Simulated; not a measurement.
# Bands by layer and vacuum level of monolayer TiIN, part 4 of 4

How far below the vacuum do the levels of monolayer TiIN lie, and where along the normal do they sit?

DFT, r2SCAN, plane-wave PAW, default files, scalar-relativistic (the session's first sound run).

So far, gap on the k-mesh (eV): step 2 (the crystal that the slab is cut from) 0.335.

## (5) With spin–orbit coupling

This step: DFT, r2SCAN, plane-wave PAW, default files, with spin-orbit coupling.

Spin–orbit coupling splits and shifts levels of heavy atoms, so the bands are solved again with spinors.

Input file input.yaml:

```yaml
crystal:
  lattice:
    - [3.515, 0.0, 0.0]
    - [0.0, 3.941, 0.0]
    - [0.0, 0.0, 20.64165]
  atoms:
    - { symbol: I, position: [0.5, 0.5, 0.6401694709] }
    - { symbol: Ti, position: [0.0, 0.5, 0.5339241853], spin: 0.6, spin_axis: [0, 0, -1] }
    - { symbol: "N", position: [0.0, 0.0, 0.5149215179] }
    - { symbol: "N", position: [0.5, 0.5, 0.4850784805] }
    - { symbol: Ti, position: [0.5, 0.0, 0.4660758156], spin: 0.6, spin_axis: [0, 0, 1] }
    - { symbol: I, position: [0.0, 0.0, 0.3598305297] }
magnetization:
  noncollinear: true
  spin_orbit: true
kpoints:
  mp_grid: { grid: [8, 8, 1] }
  band_path:
    path:
      - [0.5, 0.0, 0.0]
      - [0.0, 0.0, 0.0]
      - [0.0, 0.5, 0.0]
      - [0.5, 0.5, 0.0]
      - [0.5, 0.0, 0.0]
    npoints: 15
scf:
  occupations: { method: fermi_dirac, width: 0.02 }
  n_extra_bands: 18
hamiltonian:
  xc: r2scan
  pseudopotentials: { kind: paw_fr }
output:
  forces: true
  write_potential: true
  volumetric_format: []
  fatbands: true
```

On the command line:

```console
$ dft run input.yaml --threads 4 --pin off --max-ram 12288MiB --backend cpu --events-out ev --progress --plain --runs-dir out
```

Numbers of over 12 decimals in the logs are rounded to 6 here.

The log of the run:

```text
[...]
Crystal: 6 atoms, lattice volume = 285.941 Å³
Basis set: ecut = 500 eV, 7305 PW (Γ), exchange–correlation on 108×120×640 points (64 copies of the dense FFT grid, shifted against one another)
Bands: 86, of which v1, the nominal top of the filled ones, is band 68 counted from 1 (67 counted from 0)
Symmetry: 4 space group operations + 4 with time reversal
[...]
k-points: 25 of 64
Projection manifold: j_resolved (fully-relativistic pseudo-atomic orbitals)
[...]
Starting moments: Σ|m| = 1.2 μB on 2 of 6 sites
[...]
SCF iter   1: F=—  HF=-20824.184431 eV  |F-HF|=—  |Δ(HF+E_count)|=         —  Δρ=8.91e-2  dr2=3.51e1  dr2_τ=6.20e-1  dr2_m=3.34e-1  ethr=3.10e-3  |M|=4.80e-17 ∫|m|=3.37e-1 μB  |m|>n=1.2e-1 m-floor=0.0e0 τ_xc=1.2e-31  β_m=1.00  ⟨swp⟩=8.2  Hψ=10846  notcnv=0  defer=23
[...]
SCF iter  10: F=—  HF=-20816.907565 eV  |F-HF|=—  |Δ(HF+E_count)|=   9.49e-4  Δρ=1.42e-4  dr2=1.97e-4  dr2_τ=4.42e-6  dr2_m=1.14e-5  ethr=8.42e-7  |M|=6.86e-18 ∫|m|=2.68e-2 μB  |m|>n=1.2e-1 m-floor=0.0e0 τ_xc=6.5e-6  β_m=0.30  ⟨swp⟩=2.0  Hψ=2777  notcnv=0  defer=262
[...]
spin-set hold released at iteration 10 (site moments contracting): the magnetisation degrees of freedom join the quasi-Newton model from the next iteration; the mixer history was flushed
SCF iter  11: F=—  HF=-20816.908207 eV  |F-HF|=—  |Δ(HF+E_count)|=   6.41e-4  Δρ=1.78e-4  dr2=2.07e-4  dr2_τ=1.87e-6  dr2_m=2.07e-5  ethr=2.90e-7  |M|=1.08e-17 ∫|m|=2.20e-2 μB  |m|>n=1.2e-1 m-floor=0.0e0 τ_xc=4.5e-6  β_m=0.30  ⟨swp⟩=2.2  Hψ=2788  notcnv=0  defer=262  κ⁻¹=1.0e0(r=1)
[...]
SCF iter  21: F=-20816.908781 eV  HF=-20816.908781 eV  |F-HF|=2.58e-9  |Δ(HF+E_count)|=   1.32e-9  Δρ=3.09e-7  dr2=1.02e-11  dr2_τ=2.12e-12  dr2_m=6.25e-11  ethr=1.00e-12  |M|=1.92e-21 ∫|m|=3.86e-5 μB  |m|>n=9.8e-2 m-floor=0.0e0 τ_xc=1.4e-12  ⟨swp⟩=7.7  Hψ=11035  notcnv=0
[...]
SCF 1 converged in 21 iterations: F = -20816.908781 eV  dr2 = 1.02e-11
[...]
SCF converged after 21 iterations
[...]
Magnetization: |M| = 0.0000 μB,  M = (-0.0000, -0.0000, +0.0000) μB
Absolute magnetization: 0.0000 μB (∫|m|, with the PAW one-centre terms)
  site 0: m = (+0.0000, +0.0000, -0.0000) μB, |m| = 0.0000 μB  (R = 1.16 Å)
  site 1: m = (+0.0000, +0.0000, +0.0000) μB, |m| = 0.0000 μB  (R = 0.83 Å)
  site 2: m = (-0.0000, +0.0000, -0.0000) μB, |m| = 0.0000 μB  (R = 0.83 Å)
  site 3: m = (+0.0000, -0.0000, +0.0000) μB, |m| = 0.0000 μB  (R = 0.83 Å)
  site 4: m = (-0.0000, -0.0000, -0.0000) μB, |m| = 0.0000 μB  (R = 0.83 Å)
  site 5: m = (-0.0000, -0.0000, +0.0000) μB, |m| = 0.0000 μB  (R = 1.16 Å)
Free energy (F): -20816.908781 eV
[...]
Internal energy: -20816.908424 eV  (E = F + TS)
E sigma→0 (E₀):  -20816.908603 eV
Entropy (-TS):   -0.000357 eV (-0.060 meV/atom)
Fermi energy:    0.643836 eV
[...]
--- Forces (eV/Å), atoms counted from 1 ---
  atom   1  I      0.00000000    -0.00000000     0.07894406
  atom   2  Ti     0.00000000     0.00000000    -0.03017370
  atom   3  N      0.00000000    -0.00000000     0.01562307
  atom   4  N     -0.00000000     0.00000000    -0.01562307
  atom   5  Ti    -0.00000000    -0.00000000     0.03017370
  atom   6  I     -0.00000000     0.00000000    -0.07894406
  max |Σ_I F_I| component: 0.00e0 eV/Å
--- Band table (eV; the first three rows and the last of 25) ---
  k-point 0: bands = [... 64 lower, 0.1592, 0.1592, 0.5958, 0.5958, 0.6919, 0.6919, 2.4488, 2.4488, ... 14 higher]
  k-point 1: bands = [... 64 lower, 0.1480, 0.1480, 0.3834, 0.3834, 1.1740, 1.1740, 2.1258, 2.1258, ... 14 higher]
  k-point 2: bands = [... 64 lower, 0.1899, 0.1899, 0.3257, 0.3257, 1.8354, 1.8354, 2.1531, 2.1531, ... 14 higher]
  k-point 24: bands = [... 64 lower, -1.4075, -1.4075, -1.4075, -1.4075, 1.8338, 1.8338, 1.8338, 1.8338, ... 14 higher]
```

Run time: 5.5 min. Hardware: 4 threads of Intel Xeon Platinum 8375C at 2.90GHz (Ice Lake), shared host; peak memory 3.9 GiB; 22 min of CPU time.

Numbers from this step:

```
free energy                                                         : -20816.9088 eV
energy at zero smearing                                             : -20816.9086 eV
Fermi energy                                                        : 0.6438 eV
gap on the k-mesh                                                   : 0.09613 eV
gap on the path                                                     : 0.0961 eV
least direct gap on the path                                        : 0.0961 eV
valence top on path                                                 : 0 eV
ionisation potential, upper face                                    : 5.456 eV
upper vacuum level less the lowest empty level (Kohn–Sham affinity) : 5.360 eV
ionisation potential, lower face                                    : 5.456 eV
```

Electronic bands along the path, in eV, zero at the valence-band maximum; v1 is the highest filled band, c1 the lowest empty one:

```tsv
point	v4	v3	v2	v1	c1	c2	c3	c4
X	-0.36	-0.36	-0.36	-0.36	1.49	1.49	1.49	1.49
0.47 of the way	-0.77	-0.77	-0.75	-0.75	1.54	1.54	1.82	1.82
Γ	-0.44	-0.44	0.00	0.00	0.10	0.10	1.85	1.85
0.53 of the way	-0.40	-0.40	-0.27	-0.27	1.32	1.32	1.58	1.58
Y	-0.27	-0.27	-0.27	-0.27	1.43	1.43	1.43	1.43
0.53 of the way	-1.88	-1.88	-1.85	-1.85	1.31	1.31	1.32	1.32
S	-2.00	-2.00	-2.00	-2.00	1.24	1.24	1.24	1.24
0.47 of the way	-1.48	-1.48	-1.45	-1.45	1.19	1.19	1.23	1.23
X	-0.36	-0.36	-0.36	-0.36	1.49	1.49	1.49	1.49
```

The two runs compared:

```tsv
quantity	this run	base run	difference
ionisation potential, upper face (eV)	5.4559	5.5336	-0.0777
upper vacuum level less the lowest empty level (Kohn–Sham affinity) (eV)	5.3598	5.3947	-0.0349
gap on the k-mesh (eV)	0.096131	0.13892	-0.0428
```

The two runs differ clearly in the gap on the k-mesh: 0.0961 eV against 0.139 eV.

The starting moments have collapsed: the run ends non-magnetic.

## (6) With PBEsol

This step: DFT, PBEsol, plane-wave PAW, default files, scalar-relativistic.

The run is repeated with PBEsol on the same cell, to see how much the levels hang on the functional.

Input file input.yaml:

```yaml
crystal:
  lattice:
    - [3.515, 0.0, 0.0]
    - [0.0, 3.941, 0.0]
    - [0.0, 0.0, 20.64165]
  atoms:
    - { symbol: I, position: [0.5, 0.5, 0.6401694709] }
    - { symbol: Ti, position: [0.0, 0.5, 0.5339241853], spin: -0.6 }
    - { symbol: "N", position: [0.0, 0.0, 0.5149215179] }
    - { symbol: "N", position: [0.5, 0.5, 0.4850784805] }
    - { symbol: Ti, position: [0.5, 0.0, 0.4660758156], spin: 0.6 }
    - { symbol: I, position: [0.0, 0.0, 0.3598305297] }
magnetization:
  spin_polarized: true
kpoints:
  mp_grid: { grid: [8, 8, 1] }
scf:
  occupations: { method: fermi_dirac, width: 0.02 }
  n_extra_bands: 9
hamiltonian:
  xc: pbesol
  pseudopotentials: { kind: paw }
output:
  forces: true
  write_potential: true
  volumetric_format: []
  eigenstates:
    kpoints:
      - [0.5, 0.0, 0.0]
      - [0.45833333, 0.0, 0.0]
      - [0.41666667, 0.0, 0.0]
      - [0.375, 0.0, 0.0]
      - [0.33333333, 0.0, 0.0]
      - [0.29166667, 0.0, 0.0]
      # [... 40 more points ...]
      - [0.5, 0.08333333, 0.0]
      - [0.5, 0.04166667, 0.0]
    e_range: [-8.0, 6.0]
    unfold:
      supercell_matrix: [[1, 0, 0], [0, 1, 0], [0, 0, 1]]
      layers:
        axis: 3
        edges: [0.166047, 0.429298, 0.569367, 0.569467, 0.833952]
```

The log of the run:

```text
[...]
Crystal: 6 atoms, lattice volume = 285.941 Å³
Basis set: ecut = 420 eV, 5587 PW (Γ), exchange–correlation on 48×54×288 points (8 copies of the dense FFT grid, shifted against one another)
Bands: 43, of which v1, the nominal top of the filled ones, is band 34 counted from 1 (33 counted from 0)
Symmetry: 4 space group operations
[...]
k-points: 25 of 64
[...]
Starting moments: Σ|m| = 1.2 μB on 2 of 6 sites
[...]
SCF iter   1: F=—  HF=-20585.526367 eV  |F-HF|=—  |Δ(HF+E_count)|=         —  Δρ=4.40e-2 (↑4.40e-2 ↓4.40e-2)  dr2=3.80e1  dr2_m=3.04e-1  M=0.000 μB ∫|m|=0.108 μB  β_m=0.30  ethr=3.10e-3  ⟨swp⟩=9.0  Hψ=9637  notcnv=0
[...]
SCF iter  12: F=-20576.765416 eV  HF=-20576.765416 eV  |F-HF|=2.87e-8  |Δ(HF+E_count)|=   2.62e-9  Δρ=1.14e-6 (↑1.13e-6 ↓1.14e-6)  dr2=4.91e-8  dr2_m=2.54e-11  M=0.000 μB ∫|m|=0.000 μB  ethr=1.47e-10  ⟨swp⟩=18.1  Hψ=16168  notcnv=0
SCF 1 converged in 12 iterations: F = -20576.765416 eV  dr2 = 4.91e-8
[...]
SCF converged after 12 iterations
Magnetization: 0.0000 μB (34.0000 up, 34.0000 down)
Absolute magnetization: 0.0000 μB (∫|ρ↑−ρ↓|, with the PAW one-centre terms)
[...]
Per-site moments (μB) at R_I (Å): [(-2.483615373189849e-7, 1.159294), (1.5873419448766646e-6, 0.828779), (-4.6645637764111267e-7, 0.828779), (-1.7683215164877662e-6, 0.828779), (1.4281333652582603e-7, 0.828779), (-2.291930242021121e-7, 1.159294)]
Free energy (F): -20576.765416 eV
[...]
Internal energy: -20576.765078 eV  (E = F + TS)
E sigma→0 (E₀):  -20576.765247 eV
Entropy (-TS):   -0.000338 eV (-0.056 meV/atom)
Fermi energy:    0.648332 eV
[...]
--- Forces (eV/Å), atoms counted from 1 ---
  atom   1  I     -0.00000000     0.00000000    -0.12501035
  atom   2  Ti    -0.00000000    -0.00000000    -0.30556674
  atom   3  N     -0.00000000     0.00000000    -0.01405127
  atom   4  N      0.00000000     0.00000000     0.01384624
  atom   5  Ti     0.00000000    -0.00000000     0.30575160
  atom   6  I      0.00000000     0.00000000     0.12493962
  max |Σ_I F_I| component: 9.09e-5 eV/Å
--- Band table (eV; the first three rows and the last of 50) ---
  k-point 0 ↑: bands = [... 30 lower, -0.4523, 0.0820, 0.2175, 0.5983, 0.6983, 2.4064, 2.4193, 2.7647, ... 5 higher]
  k-point 1 ↑: bands = [... 30 lower, -0.7701, -0.3105, 0.2449, 0.4352, 1.1571, 2.0656, 2.5281, 2.6996, ... 5 higher]
  k-point 2 ↑: bands = [... 30 lower, -1.1084, -0.9985, 0.3153, 0.4155, 1.8067, 2.0862, 2.1802, 2.5412, ... 5 higher]
  k-point 24 ↓: bands = [... 30 lower, -1.4569, -1.4567, -1.3346, -1.3345, 1.7842, 1.7842, 2.6911, 2.6911, ... 5 higher]
```

Elapsed: 59 s, on 4 threads; peak memory 1.3 GiB; 3.9 min of CPU time.

Numbers from this step:

* free energy: -20576.7654 eV
* energy at zero smearing: -20576.7652 eV
* Fermi energy: 0.6483 eV
* gap on the k-mesh: 0.09992 eV
* ionisation potential, upper face: 5.398 eV
* upper vacuum level less the lowest empty level (Kohn–Sham affinity): 5.298 eV
* ionisation potential, lower face: 5.398 eV

A(k,E), total, spin up over k along the path and E. Zero: valence-band maximum.

Ten even steps from '_' (0.05 eV⁻¹) to '@' (6.14 eV⁻¹), each cell a mean:
```
==--::------::::::::::::::::--========++**########++++======
++********++++++++==------====--::....::----------====++++++
**##%%##**++++++++++++======--==========------======--==++**
++++==----......::::--++++============------------==++##**++
....____..::..____..::................::::::::::::::::......
..________..::::::::....__....____________________________..
----::..____::====--------------______________________..::--
..::--==----======--::........::::__________________..----..
....::::--++++====--::..________::::____________..::++--....
==========++::::::====--::......::++==----::::--++##==--====
::::::--**++--::::--==------------==**++**######++::::::::::
--::::====--======----++--::::::--==**--::::::--============
..------........::::----==--====--....====++**==::..........
==--++::....::::::::::::----....::::==##@@##++++==--::::--==
**####**++==--::::--======****++++++**==::======++**####**++
++==----====------------==++####**==....____......::--++++++
..______..::::::::::......::::::--==--..________..----......
__________________..........______..::------::----::________
________________________________________..::::..____________
____________________________________________________________
____________________________________________________________
____________________________________________________________
```
Columns: k along the path (Å⁻¹) from 0 to 3.38 (not evenly spaced); rows upwards: E (eV) from -7.65 to 3.04.

Peaks of A(k,E) at the labelled points: for each region the eleven nearest the zero at most, each over 6 % of that point's highest, and the highest may be left out; weight and spread sum the levels within three half widths or 0.3 eV, so near peaks share levels. Peaks of the spectral function, the first 40 of 99 rows:

```tsv
point	weight on	E (eV)	A (1/eV)	weight near the peak	rms spread of levels (eV)
X	total	-4.43	8.648	8	0.166
X	total	-4.15	9.08	12	0.352
X	total	-3.63	7.827	8	0.262
X	total	-2.49	7.09	4	0
X	total	-1.57	6.999	4	0
X	total	-0.19	6.826	4	0
X	total	1.47	8.644	8	0.179
X	total	1.79	9.277	12	0.335
X	total	2.25	8.636	12	0.403
X	total	2.77	7.65	8	0.262
X	top	-4.47	2.848	2.189	0.146
X	top	-2.49	1.863	1.116	0
X	top	-1.57	0.687	0.327	0
X	top	-0.19	2.986	1.844	0
X	top	1.47	0.781	0.667	0.178
X	top	1.77	0.748	0.837	0.307
X	top	2.27	0.523	1.052	0.436
X	top	2.79	0.996	0.743	0.22
X	middle	-4.13	5.774	7.544	0.311
X	middle	-3.63	7.028	6.77	0.258
X	middle	-2.49	3.379	1.778	0
X	middle	-1.57	5.637	3.354	0
X	middle	-0.19	0.86	0.316	0
X	middle	1.47	7.107	6.693	0.179
X	middle	1.79	7.813	10.36	0.337
X	middle	2.25	7.603	9.924	0.39
X	middle	2.77	5.672	6.525	0.26
Γ	total	-4.35	6.782	4	0.038
Γ	total	-3.63	4.106	2	0
Γ	total	-2.65	7.185	6	0.263
Γ	total	-2.11	4.497	6	0.263
Γ	total	-1.11	6.523	6	0.298
Γ	total	-0.43	7.39	8	0.256
Γ	total	0.03	7.383	8	0.256
Γ	total	1.83	7.917	6	0.166
Γ	total	2.17	6.56	10	0.318
Γ	total	2.51	7.571	6	0.172
Γ	top	-5.07	0.47	0.271	0
Γ	top	-3.61	0.57	0.288	0
Γ	top	-2.63	1.474	1.498	0.275
```

From the valence-band maximum. Table of planar mean, electrostatic potential by z:

```tsv
z (Å)	planar mean, electrostatic potential (eV)
0.0	5.40
0.5	5.40
1.0	5.40
1.5	5.40
2.0	5.40
2.5	5.40
3.0	5.40
3.5	5.40
4.0	5.40
4.5	5.39
5.0	5.36
5.5	5.23
6.0	4.61
6.5	1.79
7.0	-1.28
7.5	-0.893
8.0	-1.35
8.5	1.08
9.0	-1.78
9.5	-7.22
10.0	-11.7
10.5	-12.3
11.0	-8.92
11.5	-3.24
12.0	1.02
12.5	-0.780
13.0	-1.13
13.5	-1.18
14.0	0.471
14.5	4.19
15.0	5.13
15.5	5.34
16.0	5.39
16.5	5.40
17.0	5.40
17.5	5.40
18.0	5.40
18.5	5.40
19.0	5.40
19.5	5.40
20.0	5.40
```

Side by side:

```tsv
quantity	this run	base run	difference
ionisation potential, upper face (eV)	5.3978	5.5336	-0.136
upper vacuum level less the lowest empty level (Kohn–Sham affinity) (eV)	5.2979	5.3947	-0.0968
gap on the k-mesh (eV)	0.099918	0.13892	-0.0390
```

The two runs differ clearly in the gap on the k-mesh: 0.0999 eV against 0.139 eV.

No moment survives the cycle: this start ends non-magnetic.

## (7) Another try

In this try the input is made faulty on purpose, to show what that does.

This step: DFT, r2SCAN, plane-wave PAW, default files, scalar-relativistic; changed: scf.NELM = 400, scf.max_iter = 80.

input.yaml, the sections that differ from step 6:

```yaml
scf:
  occupations: { method: fermi_dirac, width: 0.02 }
  n_extra_bands: 9
  NELM: 400
  max_iter: 80
hamiltonian:
  xc: r2scan
  pseudopotentials: { kind: paw }
output:
  forces: true
  write_potential: true
  volumetric_format: []
  dos:
    projected: true
    de: 0.05
    e_range: [-30, 12]
    method: { smearing: { sigma: 0.12, scheme: gaussian } }
# crystal, magnetization, kpoints: as in step 6
```

The log of the run:

```text
Error: YAML parse error: error: line 20 column 3: unknown field `NELM`, expected one of max_iter, algorithm, n_extra_bands, self_checks, convergence, lower_state_search, omitted_lower_state_checks, lower_solution_reach, mixing, occupations, eigensolver, initial_density, exx
  --> <input>:20:3
   |
18 |   occupations: { method: fermi_dirac, width: 0.02 }
19 |   n_extra_bands: 9
20 |   NELM: 400
   |   ^ unknown field `NELM`, expected one of max_iter, algorithm, n_extra_bands, self_checks, convergence, lower_state_search, omitted_lower_state_checks, lower_solution_reach, mixing, occupations, eigensolver, initial_density, exx
21 |   max_iter: 80
22 | hamiltonian:
   |
```

It took 0.02 s on 4 threads; peak memory 0.052 GiB.

The run ended with an error.

The program's message: “Error: YAML parse error: error: line 20 column 3: unknown field `NELM`, expected one of max_iter, algorithm, n_extra_bands, self_checks, convergence, lower_state_search, omitted_lower_state_checks, lo …”

The change that led to it: scf.NELM = 400 and scf.max_iter = 80.

## (8) Outcome

```
ionisation potential                                                          : 5.53 eV
electron affinity (Kohn–Sham)                                                 : 5.39 eV
Ti 3d centre of the filled part above −10 eV, from the plotted curve, layer 3 : -3.57 eV
```

The valence top of monolayer TiIN lies 5.53 eV below the vacuum and the lowest empty level 5.39 eV without spin–orbit coupling (5.46 and 5.36 eV with it). At 21.2 eV the valence spectrum has its highest listed peaks within 10.8 eV at 1.9 eV (I 5p) and 4.3 eV (N 2p). At 1486.7 eV the valence spectrum has its highest listed peaks within 13 eV at 1.3 eV (I 5p), 2.1 eV (I 5p), 4.1 eV (I 5p) and 12.6 eV (I 5s). The shell named is the one with most of the intensity, cross sections included, not always the one with most states there. With spin-orbit coupling on, the ionisation potential moves from 5.53 to 5.46 eV. With PBEsol, the ionisation potential moves from 5.53 to 5.40 eV. The in-plane lattice is the parent's, not this functional's own, and band edges are sensitive to such strain. The affinity uses the Kohn–Sham gap, which is too small, so the true affinity is lower and the true ionisation potential usually higher.

[Logs are printed without paths, hosts, clocks, repeated set-up lines and the standing remarks that a program may print on its own settings, such as how far it seeks lower states.]

[Hosts, paths, dates, database ids (printed as entryN), source tags and the programs' standing remarks are cut or masked in the printed files.]

[Maps of the electrostatic potential energy from the program leave out the sawtooth potential of an applied field or a dipole correction, so their vacuum need not be flat; work functions include it.]
